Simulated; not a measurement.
Entries from a set of simulations; values are calculated unless marked as measured. Some values are withheld and marked by numbers in brackets.

## Phonon-limited resistivity of TaAs (I4_1md)

Symmetry: I4_1md, No. 109, tetragonal system. Conventional cell: a = 3.462 Å, b = 3.462 Å, c = 11.740 Å, α = 90.00°, β = 90.00°, γ = 90.00°. Ta has 6 As at 2.62 to 2.63 Å nearest. As has 6 Ta at 2.62 to 2.63 Å nearest. Farther neighbours are not listed.

| Item | Value |
| --- | --- |
| method | DFT PBE, scalar-relativistic, plane waves, PAW |
| program | unnamed code |
| settings of one run | cutoff 420 eV, 6×6×6 k-mesh, Methfessel-Paxton occupations, smearing width 0.2 eV, 12×12×12 scattering mesh, electron occupations off, 2×2×2 q-mesh |
| cost | 6 runs, 53 min in all on 4 threads of Arm Neoverse V2, shared host (the runs of this entry) |
| notes | The program’s warnings: band overlap at count, metallic iterate and phonon interpolation lacks dipole term. The crystal may be a metal at this level alone. No spin–orbit coupling, which matters for Ta. This may be a metal at this level alone: the functional, the spin order or a missing U can close a gap that the real material has. By the run’s own test, which takes the component that moves most, the resistivity at 300 K moves by 6 % between its two finest scattering meshes, so it is not converged. In the run quoted no mode is imaginary at the wavevectors of the 2×2×2 mesh; wavevectors off that mesh are interpolated. Only scattering by harmonic phonons counts; impurities, grain boundaries and thermal expansion are left out. |
| run | PBE, q 2×2×2, k 6×6×6, scattering 12×12×12 |
| coupling constant λ | [1] |
| log mean phonon energy ħω_log | 17.6 meV |
| states at the Fermi level | 0.156 states/eV/spin/cell |
| resistivity at 300 K | 43.4, 43.4, 26.8 μΩ cm (xx, yy, zz) |
| Drude plasma energy | 1.11, 1.11, 1.43 eV (xx, yy, zz) |
| resistivity times mean free path | 160, 160, 89.8 × 10⁻¹⁶ Ω m² (xx, yy, zz) |
| Hall coefficient at 300 K | 815, 815, 4160 (field along x, y, z) × 10⁻¹¹ m³/C |
| change between its two finest scattering meshes | λ 93 %, resistivity at 300 K 6 % |
| time of that run | 5.4 min |

Q: Give the missing entries.

[1] coupling constant λ (TaAs (I4_1md)): 0.0430. On the last rung that gave a resistivity at the base settings (q 2×2×2, k 6×6×6, scattering 12×12×12), TaAs (I4_1md) has λ = 0.043 and a phonon-limited resistivity of 37.8 μΩ cm at 300 K.

[Hosts, paths, dates, database ids (printed as entryN), source tags and the programs' standing remarks are cut or masked in the printed files.]
